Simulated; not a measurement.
# ZrN (Fm-3m): vibrational entropy S against temperature, fitted and tested on a withheld row

System: ZrN (Fm-3m), 1 Zr and 1 N in the cell. Cell as run: a = 3.219, b = 3.219, c = 3.219 Å, angles 60.0, 60.0, 60.0°, 2 atoms. From the study “ZrN (Fm-3m): phonons and vibrational spectra”.

Method: DFT PBEsol, scalar-relativistic, plane waves, PAW. Settings shared by all rows: cutoff 420 eV, 20×20×20 k-mesh, 4×4×4 q-mesh, Methfessel-Paxton occupations, smearing width 0.2 eV. The phonon runs are without spin polarisation, although the cell has an odd electron count. These are harmonic frequencies at zero temperature: anharmonic shifts, linewidths and thermal expansion are left out.

Harmonic thermodynamic functions per atom, from the density of states. Interpolated from a 4×4×4 q mesh.

Results; the value marked ? is withheld:

```csv
temperature (K),vibrational entropy S (J/mol-atom/K)
0,0.00
50,0.61
100,3.84
200,11.84
300,19.03
400,?
500,29.96
600,34.16
700,37.80
800,40.99
900,43.84
1000,46.40
```

Choose a law, fit it, and give the withheld vibrational entropy S (temperature = 400 K).

**Law.** At high temperature the harmonic entropy is S = 3R [ln(T/θ₀) + 1] + b/T², with kθ₀ the geometric mean of ħω, so S − 3R ln T is a straight line in 1/T² (3R = 24.943 J/(mol K), T in K). Only rows from 300 K up are used. In symbols, S − 3R ln T = c0 + c1 (10⁴/T²), with vibrational entropy S in J/mol-atom/K.

**Fit.** Least squares on 7 rows: the means are 0.0338953 for 10⁴/T² and -125.255 for S − 3R ln T; the sums about the means are Sxx = 0.00758787 and Sxy = 0.199283. So c1 = Sxy/Sxx = 26.2634 and c0 = -125.255 − c1 × 0.0338953 = -126.146.

```csv
temperature (K),10⁴/T²,S − 3R ln T,computed,fit,computed − fit
300,0.11111,-123.2417,19.03,19.044,-0.014
500,0.04,-125.0535,29.96,29.918,0.042
600,0.027778,-125.4012,34.16,34.145,0.015
700,0.020408,-125.6062,37.80,37.796,0.004
800,0.015625,-125.7469,40.99,41.001,-0.011
900,0.012346,-125.8349,43.84,43.853,-0.013
1000,0.01,-125.9029,46.40,46.420,-0.020
```

The intercept is 3R (1 − ln θ₀), so θ₀ = exp(1 − c0/3R) = 427 K, or 297 cm⁻¹.

**Prediction.** At temperature = 400 K, 10⁴/T² = 0.0625, the fit gives S − 3R ln T = -124.5045, so the law predicts 24.943 J/mol-atom/K. The computed value is 24.99 J/mol-atom/K, 0.047 above the prediction (0.2 % of it). The row lies between fitted rows, so this is an interpolation.

Cost of the run (DFPT phonons, PBEsol, ZrN, 2 atoms, k-mesh 20×20×20, cutoff 420 eV, q-mesh 4×4×4): 13 min of wall time on 4 threads of Intel Xeon at 2.70GHz, shared host.

[Logs are printed without paths, hosts, clocks, repeated set-up lines and the standing remarks that a program may print on its own settings, such as how far it seeks lower states.]

[Hosts, paths, dates, database ids (printed as entryN), source tags and the programs' standing remarks are cut or masked in the printed files.]
